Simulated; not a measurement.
# Charge state −1 of N_O in SrO (Fm-3m), part 2 of 2

Wanted: the geometry of N_O at charge −1 in SrO (Fm-3m), and the states that it brings. We take a cell of 54 host atoms with 1 O taken out and 1 N put in.

Plane-wave PAW DFT, r2SCAN; relaxation and single points of a defect supercell at fixed charge in a uniform background.

So far: The starting structure; Relaxation, r2SCAN.

**3. Single point**

Level of this step: plane-wave PAW DFT, r2SCAN; single point of a charged defect supercell on the structure relaxed with r2SCAN; PAW set soft_1.

The relaxed structure is kept and the sampling changed to a 2×2×2 shifted mesh. This run also reports how far each state near the gap is spread.

The sampling is now a 2×2×2 shifted mesh.

File qm1.point/input.yaml:

```yaml
crystal:
  checkpoint: "../qm1.relax.run"
  host: checkpoint
total_charge: -1
basis:
  ecutwfc: 500
  xc_grid: 2
hamiltonian:
  xc: r2scan
  pseudopotentials: { kind: paw, paw: { folder: soft_1 } }
kpoints:
  mp_grid: { grid: [2, 2, 2], shift: [0.5, 0.5, 0.5] }
scf:
  occupations: { method: fermi_dirac, width: 0.01 }
  max_iter: 100
output:
  forces: true
  eigenvalues: true
  charged_corrections:
    epsilon: 3.86
    static_epsilon: 21.43
    defect_position: [0.666667, 0.666667, 0.333333]
  eigenstates: { localisation: true }
  populations: true
  band_densities: [{ bands: [v1, v1] }, { bands: [c1, c1] }]
  write_density: true
  write_potential: true
  volumetric_format: npy
  elf: true
checkpoint:
  read: "../qm1.relax.run"
  write: "../qm1.point.run"
  compress: false
  write_wavefunctions: false
  write_every: 100000
```

Command:

```
$ dft run input.yaml --threads 4 --pin off --max-ram 7536MiB --backend cpu --events-out ev --progress --plain --runs-dir out
```

Numbers of over 12 decimals in the logs are rounded to 6 here.

What it wrote:

```text
[...]
crystal.checkpoint: the structure is that of <dir>, a `relax` run, at its step 4: its result, under r2scan at a charge of -1 e; 54 atoms read, 0 with a starting moment; crystal.structure_sha256 for this input is
[...]
Crystal: 54 atoms, lattice volume = 927.516 Å³
Basis set: ecut = 500 eV, 23505 PW (Γ), exchange–correlation on 160×160×160 points (8 copies of the dense FFT grid, shifted against one another)
Bands: 270, of which v1, the nominal top of the filled ones, is band 216 counted from 1 (215 counted from 0)
Symmetry: 1 space group operations
[...]
k-points: 4 of 8 (time reversal used)
[...]
Stability of the state it starts from, as read at its close in the unpolarized treatment: not read negative (Ritz values of 1 − χ₀K, real part plus size of imaginary part, from 0.97 to 1.8, by its mixing steps under no symmetry)
[...]
SCF iter   1: F=—  HF=-111234.959469 eV  |F-HF|=—  |Δ(HF+E_count)|=         —  Δρ=6.33e-4  dr2=4.14e-3  dr2_τ=2.17e-4  ethr=4.66e-7  ⟨swp⟩=10.2  Hψ=10961  notcnv=0  defer=26
eigensolver tolerance schedule calibrated: the retry pair's looser diagonalisation under-reported the residual by θ = 0.51 (0.13/decade); [...]
[...]
SCF iter   2: F=—  HF=-111234.958652 eV  |F-HF|=—  |Δ(HF+E_count)|=   8.17e-4  Δρ=3.12e-4  dr2=4.39e-4  dr2_τ=1.75e-4  ethr=4.66e-7  ⟨swp⟩=4.5  Hψ=2104  notcnv=0  defer=42
[...]
SCF iter   6: F=-111234.960317 eV  HF=-111234.960317 eV  |F-HF|=1.09e-8  |Δ(HF+E_count)|=   2.32e-7  Δρ=2.74e-6  dr2=4.59e-8  dr2_τ=9.35e-9  ethr=1.28e-11  ⟨swp⟩=22.5  Hψ=10464  notcnv=0
SCF 1 converged in 6 iterations: F = -111234.960317 eV  dr2 = 4.59e-8
[...]
SCF converged after 6 iterations
Free energy (F): -111234.960317 eV
[...]
Internal energy: -111234.960317 eV  (E = F + TS)
E sigma→0 (E₀):  -111234.960317 eV
Fermi energy:    10.338729 eV
[...]
--- Forces (eV/Å), atoms counted from 1 ---
  atom   1  Sr    -0.00054718    -0.00104860     0.00155051
  atom   2  O     -0.00219724    -0.00109706    -0.00689047
  [... 11 atoms left out ...]
  atom  14  O      0.00205507     0.00049212    -0.00230415
  [... 1 atom left out ...]
  atom  16  O     -0.00102672    -0.00104907    -0.00175990
  [... 10 atoms left out ...]
  atom  27  Sr    -0.00339363    -0.00154992    -0.01731194
  [... 3 atoms left out ...]
  atom  31  Sr    -0.00389612    -0.01816468    -0.00202458
  [... 1 atom left out ...]
  atom  33  Sr     0.01704328     0.00401714     0.00345157
  [... 4 atoms left out ...]
  atom  38  O      0.00087849     0.00104835    -0.00177232
  [... 4 atoms left out ...]
  atom  43  Sr    -0.01720176    -0.00419785    -0.00360162
  [... 1 atom left out ...]
  atom  45  Sr     0.00406498     0.01693666     0.00284836
  [... 3 atoms left out ...]
  atom  49  Sr     0.00274861     0.00273985     0.01810429
  [... 2 atoms left out ...]
  atom  52  N     -0.00042383     0.00047040    -0.00086599
  [... 2 atoms left out ...]
  max |Σ_I F_I| component: 5.78e-3 eV/Å
--- Charged-cell corrections in eV (Makov–Payne, q = -1.000 e, ε = 3.860 of the electrons, 21.430 with the ions) ---
[...]
E_corr1          = +0.552417  (monopole, q²α_M/2εL)
  F Makov-Payne    = n/a  (the rows are of the electrons' constant alone; dft place-levels tells what screens the charge)
[...]
--- Band table (eV) ---
[...]
[... further k-points left out ...]
--- Löwdin populations: 54 sites ---
  site symbol       q [e]
     0     Sr      8.3343
     1      O      7.3810
  [... 11 atoms left out ...]
    13      O      7.3801
  [... 1 atom left out ...]
    15      O      7.3800
  [... 10 atoms left out ...]
    26     Sr      8.3590
  [... 3 atoms left out ...]
    30     Sr      8.3589
  [... 1 atom left out ...]
    32     Sr      8.3589
  [... 4 atoms left out ...]
    37      O      7.3801
  [... 4 atoms left out ...]
    42     Sr      8.3589
  [... 1 atom left out ...]
    44     Sr      8.3589
  [... 3 atoms left out ...]
    48     Sr      8.3589
  [... 2 atoms left out ...]
    51      N      6.8197
  [... 2 atoms left out ...]
  spilling = 0.018805 (of n_electrons = 432.000000)
--- Band densities, each state counted as filled ---
  window                                       electrons  max residual (eV)  cut levels
  bands: [v1, v1]                               2.000000             3.1e-9           1
  bands: [c1, c1]                               2.000000             1.5e-4           1
```

Wall time 91 s (4 threads of Intel Xeon Platinum 8259CL at 2.50GHz (Skylake/Cascade Lake), shared host); peak memory 5.6 GiB.

Reading the cycles: dr2 is the Hartree energy of the density residual (eV), the measure of convergence; HF is the Harris–Foulkes estimate of the energy, which meets the free energy F at convergence.

Under r2SCAN at a 2×2×2 shifted mesh the largest force component on this structure is 0.02 eV/Å.

States next to the filling edge at the first k-point, on the run's own zero (eigenstates.tsv). The participation number counts the atoms that a state is spread over, of 54; bands count from 0.

| spin | band | energy (eV) | occupation | participation | largest share on | share |
| --- | --- | --- | --- | --- | --- | --- |
| both | 210 | 7.315 | 2.00 | 21.6 | O2 | 0.05 |
| both | 211 | 7.364 | 2.00 | 28.5 | O14 | 0.04 |
| both | 212 | 7.364 | 2.00 | 28.5 | O10 | 0.04 |
| both | 213 | 9.133 | 2.00 | 1.8 | N52 | 0.73 |
| both | 214 | 9.155 | 2.00 | 1.8 | N52 | 0.73 |
| both | 215 | 9.155 | 2.00 | 1.8 | N52 | 0.73 |
| both | 216 | 11.769 | 0.00 | 49.2 | Sr35 | 0.03 |
| both | 217 | 11.769 | 0.00 | 49.2 | Sr29 | 0.03 |
| both | 218 | 11.778 | 0.00 | 49.2 | Sr25 | 0.03 |
| both | 219 | 12.267 | 0.00 | 49.0 | Sr49 | 0.03 |
| both | 220 | 12.267 | 0.00 | 49.0 | Sr33 | 0.03 |

Under r2SCAN at the first k-point of a 2×2×2 shifted mesh, the highest filled state is spread over 2 of 54 atoms, and the lowest empty one, 2.61 eV above it, is spread over 49 of 54 atoms.

Löwdin populations of the atoms near the centre, and their excess over far atoms of the same element, which can also hold differences between inequivalent host sites (the log counts sites from 0):

| atom | distance from the centre (Å) | electrons | excess |
| --- | --- | --- | --- |
| N52 | 0.01 | 6.820 | - |
| Sr49 | 2.55 | 8.359 | 0.024 |
| Sr43 | 2.55 | 8.359 | 0.024 |
| Sr45 | 2.55 | 8.359 | 0.024 |
| Sr31 | 2.55 | 8.359 | 0.024 |
| Sr33 | 2.55 | 8.359 | 0.024 |
| Sr27 | 2.55 | 8.359 | 0.025 |
| O14 | 3.68 | 7.380 | 0.000 |

Smooth density of the highest filled band in the ac plane at fractional y = 0.667, through the centre, with atoms of O and N within 0.45 Å of it.

Values in Å⁻³, 13 rows by 16 columns, each cell a mean:
```
0.00 0.00 0.00 0.00 0.00 0.00 0.00 0.00 0.00 0.00 0.00 0.00 0.00 0.00 0.00 0.00
0.00 0.00 0.00 0.00 0.00 0.00 0.00 0.00 0.00 0.00 0.00 0.00 0.00 0.00 0.00 0.00
0.00 0.00 0.00 0.00 0.00 0.00 0.00 0.00 0.00 0.00 0.00 0.00 0.00 0.00 0.00 0.00
0.00 0.00 0.00 0.00 0.00 0.00 0.00 0.00 0.00 0.00 0.00 0.00 0.00 0.00 0.00 0.00
0.00 0.00 0.00 0.00 0.00 0.00 0.00 0.00 0.00 0.00 0.00 0.00 0.00 0.00 0.00 0.00
0.00 0.00 0.00 0.00 0.00 0.00 0.00 0.00 0.00 0.00 0.00 0.00 0.00 0.00 0.00 0.00
0.00 0.00 0.00 0.00 0.00 0.00 0.00 0.01 0.02 0.03 0.02 0.00 0.00 0.00 0.00 0.00
0.00 0.00 0.00 0.00 0.00 0.00 0.00 0.01 0.04 0.18 0.20 0.02 0.00 0.00 0.00 0.00
0.00 0.00 0.00 0.00 0.00 0.00 0.00 0.00 0.01 0.12 0.44 0.31 0.04 0.01 0.00 0.00
0.00 0.00 0.00 0.00 0.00 0.00 0.00 0.00 0.00 0.01 0.07 0.30 0.11 0.02 0.00 0.00
0.00 0.00 0.00 0.00 0.00 0.00 0.00 0.00 0.00 0.00 0.01 0.03 0.04 0.02 0.00 0.00
0.00 0.00 0.00 0.00 0.00 0.00 0.00 0.00 0.00 0.00 0.00 0.00 0.00 0.00 0.00 0.00
0.00 0.00 0.00 0.00 0.00 0.00 0.00 0.00 0.00 0.00 0.00 0.00 0.00 0.00 0.00 0.00
```
Columns run along a (10.9 Å), rows up along c (10.9 Å). Atoms in or near the plane, at fractional coordinates: O at (0.00, 0.00), O at (0.00, 0.33), O at (0.00, 0.67), O at (0.33, 0.00), O at (0.33, 0.33), O at (0.33, 0.67), O at (0.67, 0.00), N at (0.67, 0.33), O at (0.67, 0.67).

Smooth density of the lowest empty band in the ac plane at fractional y = 0.667, through the centre, with atoms of O and N within 0.45 Å of it.

Ten steps, logarithmic in the rise over the least value, from '_' (0.27 × 1e-3 Å⁻³) to '@' (4.25 × 1e-3 Å⁻³), each cell a mean:
```
##++--++##%%%%##++**##**==++##%%%%##**++##**++++##%%@@%%##**##
++::..==##%%@@%%##**++====++##%%@@%%##**==--::==**%%@@@@@@##**
**++++++##%%@@@@%%%%##******##%%@@@@%%##**++++**##%%@@@@@@@@%%
%%%%%%####%%%%%%%%%%%%%%%%%%%%%%%%%%%%%%######%%%%%%%%@@@@@@%%
%%%%@@@@%%%%##########%%@@@@@@@@%%####****##%%@@@@%%%%%%######
**##%%@@@@%%**++--==**##%%@@@@@@%%**++--==++##%%@@@@%%##**++++
++++**%%%%%%**==__==****##%%@@@@%%**==--++++++##%%%%%%**++--==
%%**++**%%%%##**==##%%##++**%%%%%%##++**####++++##%%%%##++++##
##++==**##%%%%##****##**++++##%%%%%%****####==++**%%%%%%##++**
++====**##@@@@@@%%**++++++++##%%@@@@%%**++++==++##%%@@@@%%##++
##****##%%@@@@@@@@%%##******##%%@@@@@@%%##******##%%@@@@@@%%##
%%%%%%%%%%%%@@@@@@@@%%%%%%%%%%%%%%@@@@%%%%######%%%%@@@@@@@@%%
%%%%@@@@@@%%%%%%%%%%%%%%@@@@@@%%%%##########%%%%%%%%%%%%%%%%##
**##%%@@@@%%##**++++**##%%@@@@@@##**++++****##%%%%%%%%##**++++
++++**##%%%%**==::==**++**%%%%%%%%**++++****++**##%%##**++==++
%%**==++####**==--**%%##++**##%%##**++**####**++######**++**##
##++::==**####**==**##**++++**##%%##****####**++**%%%%%%**++##
++====++##%%%%%%##++++====++**##%%%%##**++++++++**%%@@@@%%##**
##****####%%@@@@%%%%##****####%%%%%%%%####******##%%@@@@@@%%##
%%%%%%%%%%%%%%@@%%%%%%%%%%%%%%%%%%%%%%%%%%%%%%%%%%%%%%%%@@%%%%
%%@@@@@@@@%%%%######%%%%@@@@@@@@%%########%%%%@@@@%%%%########
**%%@@@@@@@@##**++++**##%%@@@@@@%%##++++++**%%@@@@@@%%##**++++
****##%%@@%%##++--==**++**%%@@@@%%**====******##%%@@%%**++==++
%%##++##%%%%##**==**%%##++**%%%%%%**==**##%%++**##%%%%##++++##
```
Columns run along a (10.9 Å), rows up along c (10.9 Å). Atoms in or near the plane, at fractional coordinates: O at (0.00, 0.00), O at (0.00, 0.33), O at (0.00, 0.67), O at (0.33, 0.00), O at (0.33, 0.33), O at (0.33, 0.67), O at (0.67, 0.00), N at (0.67, 0.33), O at (0.67, 0.67).

Electrostatic potential energy in the ac plane at fractional y = 0.667, through the centre, with atoms of O and N within 0.45 Å of it. With pseudopotentials it is smooth inside the atoms' cores, unlike the true potential.

Ten even steps from '0' (-28 eV) to '9' (13 eV), each cell a mean:
```
0059999995104999999610289999983
6589999999867999999986699999999
9999999999999999989999999998999
9999999999999999999999999999999
9999999999999999999999999999999
9999999999999989999999999999999
5899999952379999998325999999952
0389999960017999998200499999940
0169999994115999999720289999983
7689999999878999999997799999999
9999999899999999999999999998999
9999999999999999999999999999999
9999999999999999999999999999999
9999999999999999999999999999999
4899999962489999998336999999952
0289999950027999998200599999950
0059999994005999999710289999983
7689999999768999999997799999999
9999999999999999999999999999999
9999999999999999999999999999999
9999999999999999999999999999999
9999999999999989999999999999999
5899999962479999998447999999963
0389999960017999998100599999940
```
Columns run along a (10.9 Å; values clipped at the 3rd and 97th percentile), rows up along c (10.9 Å). Atoms in or near the plane, at fractional coordinates: O at (0.00, 0.00), O at (0.00, 0.33), O at (0.00, 0.67), O at (0.33, 0.00), O at (0.33, 0.33), O at (0.33, 0.67), O at (0.67, 0.00), N at (0.67, 0.33), O at (0.67, 0.67).

From the caveats of place-levels on the r2SCAN run of this state at a 2×2×2 shifted mesh, each cut to its opening words:

- charge −1: its alignment with the host at atomic sites is doubtful: the cell is too small to show whether the defect's potential has decayed: take a larger one

**4. Summary of results**

```json
{"charge": "−1", "total moment": "none, the run has no spin polarisation", "energy gained in the first finished relaxation of this state as set up": "0.61 eV, from the randomly displaced start", "largest displacement from the ideal sites": "0.04 Å", "neighbours of N52": "Sr 2.55, Sr 2.55, Sr 2.55, Sr 2.55, Sr 2.55, Sr 2.55 Å", "correction by place-levels, image charge and alignment (r2SCAN)": "0.12 eV", "move of N52 off its site": "0.00 Å", "highest filled state at the first k-point": "spread over 2 of 54 atoms", "lowest empty state at the first k-point": "2.61 eV above it, spread over 49 of 54 atoms"}
```

What this shows: At charge −1 the cell relaxes by 0.61 eV from its start (a figure that depends in part on that start) in its first finished relaxation; after the last one (r2SCAN) atoms stand up to 0.04 Å from the ideal sites; at the first k-point the highest filled state is spread over 2 of 54 atoms and the lowest empty one lies 2.61 eV above it. place-levels (r2SCAN) holds charge −1 at 0 μB, and puts (0/−1) at 1.83 eV above the valence top, with a gap of 3.80 eV. The energy fell by 0.615 eV from the randomly displaced start; against the sites as typed, O14 ends farthest off, by 0.04 Å, once the mean shift is taken out. Against a neutral run at the same places, place-levels reads the difference in charge as narrow (1.11 Å where it is widest against the cell, wide from 1.55 Å); the carrier so read can be that of either run. What this leaves open: r2SCAN makes the gap too small and tends to spread out bound carriers.

[Logs are printed without paths, hosts, clocks, repeated set-up lines and the standing remarks that a program may print on its own settings, such as how far it seeks lower states.]

[Hosts, paths, dates, database ids (printed as entryN), source tags and the programs' standing remarks are cut or masked in the printed files.]

[A defect's name tells the site on which it was built; relaxed atoms can leave that site.]

[For some hosts the program warned that the k-mesh of the response run may be too coarse for force constants and the static dielectric constant; such warnings are not shown here.]
